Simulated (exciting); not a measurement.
# O K-edge absorption of RbBe2BO3F2, all-electron BSE

How far do the exchange and direct terms reshape the O K edge of RbBe2BO3F2?

Main program and level: exciting sodium; X-ray absorption, core-level Bethe-Salpeter equation, exchange and statically screened direct term, Tamm-Dancoff, all-electron LAPW+lo LDA.

Most raw output is cut from this account.

**1. The structure**

The structure is trigonal, space group R32 (No. 155). Conventional cell: a = 4.439 Å, b = 4.439 Å, c = 19.820 Å, α = 90.00°, β = 90.00°, γ = 120.00°. Rb has 6 F at 2.83 Å and 6 O at 3.64 Å nearest. Nearest to F lie 1 Be at 1.53 Å and 3 Rb at 2.83 Å. Nearest to O lie 2 B at 1.37 to 3.07 Å and 4 Be at 1.64 to 2.96 Å and 2 Rb at 3.64 Å. B has 3 O at 1.37 Å nearest. Be has 1 F at 1.53 Å and 3 O at 1.64 Å nearest. Farther neighbours and most contacts between anions are not listed.

As a file:

```xyz
9
Lattice="2.2193 1.2813 6.6067 -2.2193 1.2813 6.6067 0.0000 -2.5627 6.6067" Properties=species:S:1:pos:R:3 pbc="T T T"
Rb    0.0000    0.0000    0.0000
F     0.0000    0.0000   14.4224
F     0.0000    0.0000    5.3976
O    -0.6837    1.1842    9.9100
O     1.3673    0.0000    9.9100
O    -0.6837   -1.1842    9.9100
B     0.0000    0.0000    9.9100
Be    0.0000    0.0000   15.9525
Be    0.0000    0.0000    3.8675
```

Differences between curves are given as r.m.s. difference over r.m.s. height.

**2. Ground state**

The species files are the program's own, with muffin-tin radii set in the input.

input.xml

```
<input>
  <title>RbBe2BO3F2</title>
  <structure speciespath="." autormt="false" epslat="1.0e-5">
    <crystal>
      <basevect>4.1939636739 2.4213860561 12.4847905945</basevect>
      <basevect>-4.1939636739 2.4213860561 12.4847905945</basevect>
      <basevect>0.0000000000 -4.8427721123 12.4847905945</basevect>
    </crystal>
    <species speciesfile="Rb.xml" rmt="1.901">
      <atom coord="0.0000000000 0.0000000000 0.0000000000"/>
    </species>
    <species speciesfile="F.xml" rmt="1.253">
      <atom coord="0.7276666667 0.7276666667 0.7276666667"/>
      <atom coord="0.2723333333 0.2723333333 0.2723333333"/>
    </species>
    <species speciesfile="O.xml" rmt="1.253">
      <atom coord="0.5000000000 0.8080500000 0.1919500000"/>
      <atom coord="0.8080500000 0.1919500000 0.5000000000"/>
      <atom coord="0.1919500000 0.5000000000 0.8080500000"/>
    </species>
    <species speciesfile="B.xml" rmt="1.253">
      <atom coord="0.5000000000 0.5000000000 0.5000000000"/>
    </species>
    <species speciesfile="Be.xml" rmt="1.552">
      <atom coord="0.8048666667 0.8048666667 0.8048666667"/>
      <atom coord="0.1951333333 0.1951333333 0.1951333333"/>
    </species>
  </structure>
  <groundstate do="fromscratch" xctype="LDA_PW" ngridk="3 3 3" rgkmax="6.5" gmaxvr="14" nempty="8" swidth="0.001" maxscl="100" epsengy="1e-5"/>
</input>
```

The run is started by

```
$ OMP_NUM_THREADS=1 mpirun -n 4 exciting
```

Run time: 5.5 min. Hardware: 4 MPI ranks of Arm Neoverse V1, shared host.

The mesh shows a gap of 5.82 eV. Core levels (Dirac, from the valence top):

```csv
atom,level,energy (eV)
O,1s1/2,-499.5
```

**3. A richer basis for the empty states**

Each species file gets more local orbitals, built from u and its energy derivative at 0.15 Ha and u at 0.9 Ha.

input.xml is that of step 2.

SPECIES.xml, added lines

```
<lo l="L">  <!-- L = 0, 1, 2 -->
  <wf matchingOrder="0" trialEnergy="0.1500" searchE="false"/>
  <wf matchingOrder="1" trialEnergy="0.1500" searchE="false"/>
  <wf matchingOrder="0" trialEnergy="0.9000" searchE="false"/>
</lo>
```

The run is started by

```
$ OMP_NUM_THREADS=1 mpirun -n 4 exciting
```

Wall time 5.2 min (4 MPI ranks).

Against the first ground state the total energy moves by -6 meV an atom and the gap by 0.00 eV.

**4. Screening, kernels and BSE for O atom 4**

The absorber has nearest neighbours 1 B at 1.37 Å and 2 Be at 1.64 Å (site symmetry 2).

input.xml: that of step 3 with these lines changed.

```diff
@@ -28,3 +28,20 @@
   </structure>
-  <groundstate do="fromscratch" xctype="LDA_PW" ngridk="3 3 3" rgkmax="6.5" gmaxvr="14" nempty="8" swidth="0.001" maxscl="100" epsengy="1e-5"/>
+  <groundstate do="skip" xctype="LDA_PW" ngridk="3 3 3" rgkmax="6.5" gmaxvr="14" nempty="8" swidth="0.001" maxscl="100" epsengy="1e-5"/>
+  <xs xstype="BSE" ngridk="3 3 3" ngridq="3 3 3" vkloff="0.097 0.273 0.493" rgkmax="6.5" nempty="47" gqmax="3" lmaxapwwf="5" lmaxemat="2" broad="0.01654" tevout="true">
+    <energywindow intv="18.124 19.741" points="439"/>
+    <screening screentype="full" nempty="75"/>
+    <BSE xas="true" xasspecies="3" xasatom="1" xasedge="K" bsetype="singlet" nstlxas="1 43"/>
+    <qpointset>
+      <qpoint>0 0 0</qpoint>
+    </qpointset>
+    <plan>
+      <doonly task="xsgeneigvec"/>
+      <doonly task="writepmatxs"/>
+      <doonly task="scrgeneigvec"/>
+      <doonly task="scrwritepmat"/>
+      <doonly task="screen"/>
+      <doonly task="scrcoulint"/>
+      <doonly task="exccoulint"/>
+    </plan>
+  </xs>
 </input>
```

input.xml for the last start (plan only)

```
  <plan>
    <doonly task="bse"/>
  </plan>
```

The run is started by

```
$ OMP_NUM_THREADS=1 mpirun -n 4 exciting
$ OMP_NUM_THREADS=4 exciting
```

It took 43 min on 4 MPI ranks.

Wall time by task: xsgeneigvec 76 s, writepmatxs 8.6 s, scrgeneigvec 74 s, scrwritepmat 10 s, screen 12 min, scrcoulint 20 min, exccoulint 7.3 min, bse 9.6 s.

The O K spectrum of O atom 4 (energy from the Kohn–Sham onset, core level to the lowest empty state found on the meshes used, 505.19 eV; the ground-state mesh sets it, and the shifted mesh has its lowest transition 0.28 eV above it; Im ε scaled to the maximum of the singlet run; cut below the end of the band set):

```csv
E (eV),isotropic,ε ⊥ c,ε ∥ c
-6.0,0.02,0.01,0.04
-5.5,0.02,0.01,0.05
-5.0,0.03,0.02,0.06
-4.5,0.04,0.02,0.09
-4.0,0.06,0.02,0.15
-3.5,0.11,0.03,0.29
-3.0,0.26,0.04,0.70
-2.5,0.64,0.05,1.82
-2.0,0.41,0.08,1.07
-1.5,0.22,0.12,0.41
-1.0,0.17,0.14,0.24
-0.5,0.23,0.23,0.22
0.0,0.30,0.30,0.30
0.5,0.33,0.30,0.37
1.0,0.40,0.36,0.48
1.5,0.45,0.45,0.45
2.0,0.44,0.49,0.34
2.5,0.46,0.53,0.32
3.0,0.58,0.69,0.36
3.5,0.74,0.96,0.30
4.0,0.90,1.21,0.28
4.5,1.00,1.34,0.31
5.0,0.86,1.12,0.32
5.5,0.76,0.95,0.36
6.0,0.61,0.73,0.36
6.5,0.50,0.59,0.33
7.0,0.45,0.51,0.33
7.5,0.40,0.46,0.28
8.0,0.38,0.43,0.26
8.5,0.36,0.44,0.21
9.0,0.35,0.44,0.17
9.5,0.33,0.42,0.15
10.0,0.29,0.36,0.15
10.5,0.24,0.27,0.19
11.0,0.22,0.23,0.20
11.5,0.23,0.24,0.22
12.0,0.22,0.22,0.23
12.5,0.19,0.19,0.19
13.0,0.16,0.17,0.15
13.5,0.15,0.16,0.14
14.0,0.15,0.15,0.14
14.5,0.14,0.13,0.15
15.0,0.13,0.12,0.16
15.5,0.12,0.10,0.15
16.0,0.10,0.09,0.13
16.5,0.09,0.08,0.11
17.0,0.09,0.08,0.10
17.5,0.09,0.08,0.11
18.0,0.09,0.08,0.11
```

Maxima (height): -2.4 eV (0.67), 1.7 eV (0.46) and 4.4 eV (1.00).

The Hamiltonian has 2322 rows. The lowest groups of eigenvalues and the brightest ones, on the scale above (the program counts from the shifted mesh's onset, 0.28 eV higher). Core spinors bring spin-forbidden partners, so dark means forbidden by spin or by symmetry, and the shifted mesh splits states that symmetry would keep together:

```csv
energy (eV),states within 10 meV,relative strength
-2.461,1,dark
-2.405,1,1.00
-1.507,2,0.062
-0.611,2,0.048
-0.311,2,0.024
-0.269,2,0.064
0.873,2,0.071
4.282,2,0.090
4.354,4,0.11
4.670,2,0.084
4.714,2,0.085
5.509,2,0.083
```

**5. Independent particles**

input.xml: that of step 4 with these lines changed.

```diff
@@ -32,3 +32,3 @@
     <screening screentype="full" nempty="75"/>
-    <BSE xas="true" xasspecies="3" xasatom="1" xasedge="K" bsetype="singlet" nstlxas="1 43"/>
+    <BSE xas="true" xasspecies="3" xasatom="1" xasedge="K" bsetype="IP" nstlxas="1 43"/>
     <qpointset>
@@ -37,9 +37,3 @@
     <plan>
-      <doonly task="xsgeneigvec"/>
-      <doonly task="writepmatxs"/>
-      <doonly task="scrgeneigvec"/>
-      <doonly task="scrwritepmat"/>
-      <doonly task="screen"/>
-      <doonly task="scrcoulint"/>
-      <doonly task="exccoulint"/>
+      <doonly task="bse"/>
     </plan>
```

The run is started by

```
$ OMP_NUM_THREADS=4 exciting
```

The job ended after 3 s (4 threads).

Maxima (height): 1.8 eV (0.41), 4.9 eV (0.30), 10.1 eV (0.67) and 13.4 eV (0.74). The spectrum differs from the singlet run by 86 % r.m.s. Moving the earlier curve by +7.3 eV leaves 39 %. The highest maximum lies at 13.4 eV (0.74), against 4.4 eV (1.00).

**6. Exchange alone**

input.xml: that of step 5 with these lines changed.

```diff
@@ -32,3 +32,3 @@
     <screening screentype="full" nempty="75"/>
-    <BSE xas="true" xasspecies="3" xasatom="1" xasedge="K" bsetype="IP" nstlxas="1 43"/>
+    <BSE xas="true" xasspecies="3" xasatom="1" xasedge="K" bsetype="RPA" nstlxas="1 43"/>
     <qpointset>
```

The run is started by

```
$ OMP_NUM_THREADS=4 exciting
```

Run time: 10 s. Hardware: 4 threads.

Maxima (height): 1.9 eV (0.39), 5.0 eV (0.29), 10.1 eV (0.66) and 13.4 eV (0.75). Against the independent-particle run the r.m.s. difference is 4 %.

**7. Coarser mesh**

Changed against the first singlet run: k mesh from 3×3×3 to 2×2×2.

input.xml: that of step 6 with these lines changed.

```diff
@@ -29,6 +29,6 @@
   <groundstate do="skip" xctype="LDA_PW" ngridk="3 3 3" rgkmax="6.5" gmaxvr="14" nempty="8" swidth="0.001" maxscl="100" epsengy="1e-5"/>
-  <xs xstype="BSE" ngridk="3 3 3" ngridq="3 3 3" vkloff="0.097 0.273 0.493" rgkmax="6.5" nempty="47" gqmax="3" lmaxapwwf="5" lmaxemat="2" broad="0.01654" tevout="true">
+  <xs xstype="BSE" ngridk="2 2 2" ngridq="2 2 2" vkloff="0.097 0.273 0.493" rgkmax="6.5" nempty="47" gqmax="3" lmaxapwwf="5" lmaxemat="2" broad="0.01654" tevout="true">
     <energywindow intv="18.124 19.741" points="439"/>
     <screening screentype="full" nempty="75"/>
-    <BSE xas="true" xasspecies="3" xasatom="1" xasedge="K" bsetype="RPA" nstlxas="1 43"/>
+    <BSE xas="true" xasspecies="3" xasatom="1" xasedge="K" bsetype="singlet" nstlxas="1 43"/>
     <qpointset>
@@ -37,3 +37,9 @@
     <plan>
-      <doonly task="bse"/>
+      <doonly task="xsgeneigvec"/>
+      <doonly task="writepmatxs"/>
+      <doonly task="scrgeneigvec"/>
+      <doonly task="scrwritepmat"/>
+      <doonly task="screen"/>
+      <doonly task="scrcoulint"/>
+      <doonly task="exccoulint"/>
     </plan>
```

input.xml for the last start (plan only)

```
  <plan>
    <doonly task="bse"/>
  </plan>
```

The run is started by

```
$ OMP_NUM_THREADS=1 mpirun -n 4 exciting
$ OMP_NUM_THREADS=4 exciting
```

Elapsed: 7.3 min, on 4 MPI ranks.

These settings are cheaper. The spectrum differs from the singlet run by 5 % r.m.s. The first bright state moves from -2.40 to -2.45 eV. The lowest bare transition of this run lies at 0.61 eV, against 0.28. A coarse mesh samples few band energies, and it inflates the long-range part of the attraction.

```csv
E (eV),first run,this run
-5.0,0.03,0.03
-4.0,0.06,0.07
-3.0,0.26,0.28
-2.0,0.41,0.38
-1.0,0.17,0.18
0.0,0.30,0.29
1.0,0.40,0.43
2.0,0.44,0.43
3.0,0.58,0.61
4.0,0.90,0.93
5.0,0.86,0.83
6.0,0.61,0.56
7.0,0.45,0.46
8.0,0.38,0.37
9.0,0.35,0.34
10.0,0.29,0.28
11.0,0.22,0.24
12.0,0.22,0.21
13.0,0.16,0.17
14.0,0.15,0.15
15.0,0.13,0.13
16.0,0.10,0.10
17.0,0.09,0.10
18.0,0.09,0.09
```

**8. The levels of theory side by side**

```csv
level,curve passes 0.15 (eV),highest maximum (eV),its height
IP,1.2,13.4,0.74
RPA,1.2,13.4,0.75
singlet,-3.3,4.4,1.00
```

```csv
E (eV),IP,RPA,singlet
-5.0,0.01,0.01,0.03
-4.0,0.01,0.01,0.06
-3.0,0.01,0.01,0.26
-2.0,0.01,0.01,0.41
-1.0,0.02,0.02,0.17
0.0,0.04,0.04,0.30
1.0,0.12,0.11,0.40
2.0,0.38,0.37,0.44
3.0,0.16,0.16,0.58
4.0,0.20,0.19,0.90
5.0,0.30,0.29,0.86
6.0,0.22,0.21,0.61
7.0,0.29,0.27,0.45
8.0,0.44,0.41,0.38
9.0,0.57,0.55,0.35
10.0,0.67,0.65,0.29
11.0,0.56,0.56,0.22
12.0,0.52,0.51,0.22
13.0,0.69,0.69,0.16
14.0,0.61,0.64,0.15
15.0,0.46,0.48,0.13
16.0,0.41,0.43,0.10
17.0,0.33,0.34,0.09
18.0,0.24,0.25,0.09
```

**9. What came out**

* absorber and edge: O K, atom 4
* surroundings: nearest neighbours 1 B at 1.37 Å and 2 Be at 1.64 Å (site symmetry 2)
* first bright state: -2.40 eV from the Kohn–Sham onset, on this mesh
* highest maximum: 4.4 eV
* cost of the BSE run: 43 min on 4 MPI ranks of Arm Neoverse V1, shared host; the last task ran on as many threads

What this shows: Is a core exciton bound? Yes on this mesh: the first bright state (over 5 % of the brightest) lies at -2.40 eV from the Kohn–Sham onset and at -2.69 eV from the lowest bare transition of its own mesh; weaker or dark states reach down to -2.46 eV. Exchange alone changes the independent-particle spectrum by 4 % r.m.s. With 27 k points the binding energies are rough, and fine structure above the first lines is partly noise of the mesh. Exchange and the short-range direct term aren't converged in the kernel cutoff. The zero comes from the unshifted 3×3×3 ground-state mesh; it is exact only where the band minimum lies on that mesh. The Kohn–Sham onset, 505 eV, is no photon energy: the scale needs a rigid shift. Bands and screening come from semilocal DFT, whose small gap overscreens. Vibrations and energy-dependent lifetimes are left out. The structure is a published determination, not relaxed.

[Logs are printed without paths, hosts, clocks, repeated set-up lines and the standing remarks that a program may print on its own settings, such as how far it seeks lower states.]

[Hosts, paths, dates, database ids (printed as entryN), source tags and the programs' standing remarks are cut or masked in the printed files.]
